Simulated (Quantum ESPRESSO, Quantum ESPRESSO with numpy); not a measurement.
## ZnO (zincite): Seebeck coefficient, 300 K against p-type doping, fitted and tested on a withheld row

System: ZnO (zincite), 2 Zn and 2 O in the cell, space group P6_3mc. Cell as run: a = 3.231, b = 3.231, c = 5.216 Å, angles 90.0, 90.0, 120.0°, 4 atoms. From the study “ZnO (zincite): band edges, effective masses and transport”.

Method: DFT PBEsol, scalar-relativistic, plane waves, GBRV ultrasoft pseudopotentials (Quantum ESPRESSO 7.5). Settings shared by all rows: cutoff 45 Ry. Semilocal functionals usually give gaps that are too small, and light masses that are too light along with them.

Mean of the diagonal.

The table, with one value held back:

```
p-type doping (cm⁻³)  Seebeck coefficient, 300 K (μV/K)
            1.000e17                              833.6
            1.000e18                              635.2
            3.000e18                              540.7
            1.000e19                              437.4
            3.000e19                              343.9
            1.000e20                                  ?
            3.000e20                              161.8
            1.000e21                               96.0
```

**Question.** Fit the rows given and predict the Seebeck coefficient, 300 K at p-type doping = 1.000e20 cm⁻³.

**Law.** For a non-degenerate semiconductor the Seebeck coefficient moves by (k/e) ln 10 = 198 μV/K for each decade of carriers, a straight line in log10 n. Only rows with |S| over 200 μV/K (a picked bound, near the onset of degeneracy) and past any maximum of |S| are used. In symbols, S = c0 + c1 log10 n, with Seebeck coefficient, 300 K in μV/K.

**Fit.** Least squares on 5 rows: the means are 18.3908 for log10 n and 558.16 for the value; the sums about the means are Sxx = 3.64543 and Sxy = -720.99. So c1 = Sxy/Sxx = -197.779 and c0 = 558.16 − c1 × 18.3908 = 4195.47.

```
p-type doping (cm⁻³)  log10 n  computed     fit  computed − fit
            1.000e17       17     833.6  833.23            0.37
            1.000e18       18     635.2  635.45           -0.25
            3.000e18   18.477     540.7  541.11           -0.41
            1.000e19       19     437.4  437.67           -0.27
            3.000e19   19.477     343.9  343.33            0.57
```

The slope is -198 μV/K a decade, 100 % of the non-degenerate 198.

**Prediction.** At p-type doping = 1.000e20 cm⁻³, log10 n = 20, so the law predicts 239.89 μV/K. The computed value is 244.4 μV/K, 4.51 above the prediction (1.9 % of it). The row lies beyond the fitted rows, so this is an extrapolation. The miss is 12 times the rms residual of the fit, 0.39.

Wall times in the study that this comes from, which may hold more runs than are used here (Quantum ESPRESSO's pw.x, PBEsol, ZnO, 4 atoms, cutoff 45 Ry), all on 4 MPI ranks of Arm Neoverse V2, shared host:

| run | k-mesh | dense mesh | runs | wall time |
| --- | --- | --- | --- | --- |
| SCF | 6×6×4 | – | 1 | 5.5 s |
| cell relaxation | 9×9×6 | – | 1 | 94 s |
| SCF | 9×9×6 | – | 1 | 13 s |
| states at fixed density | 18×18×8 | 18×18×8 | 1 | 17 s |
| bands at fixed density | – | – | 2 | 7.7 to 13 s each |

Each time is that of one step. Some steps read the files of earlier runs, which need not all be listed here.

[Launcher and loader lines and one remark on files are left out of these logs.]

[Logs are printed without paths, hosts, clocks, repeated set-up lines and the standing remarks that a program may print on its own settings, such as how far it seeks lower states.]

[Hosts, paths, dates, database ids (printed as entryN), source tags and the programs' standing remarks are cut or masked in the printed files.]
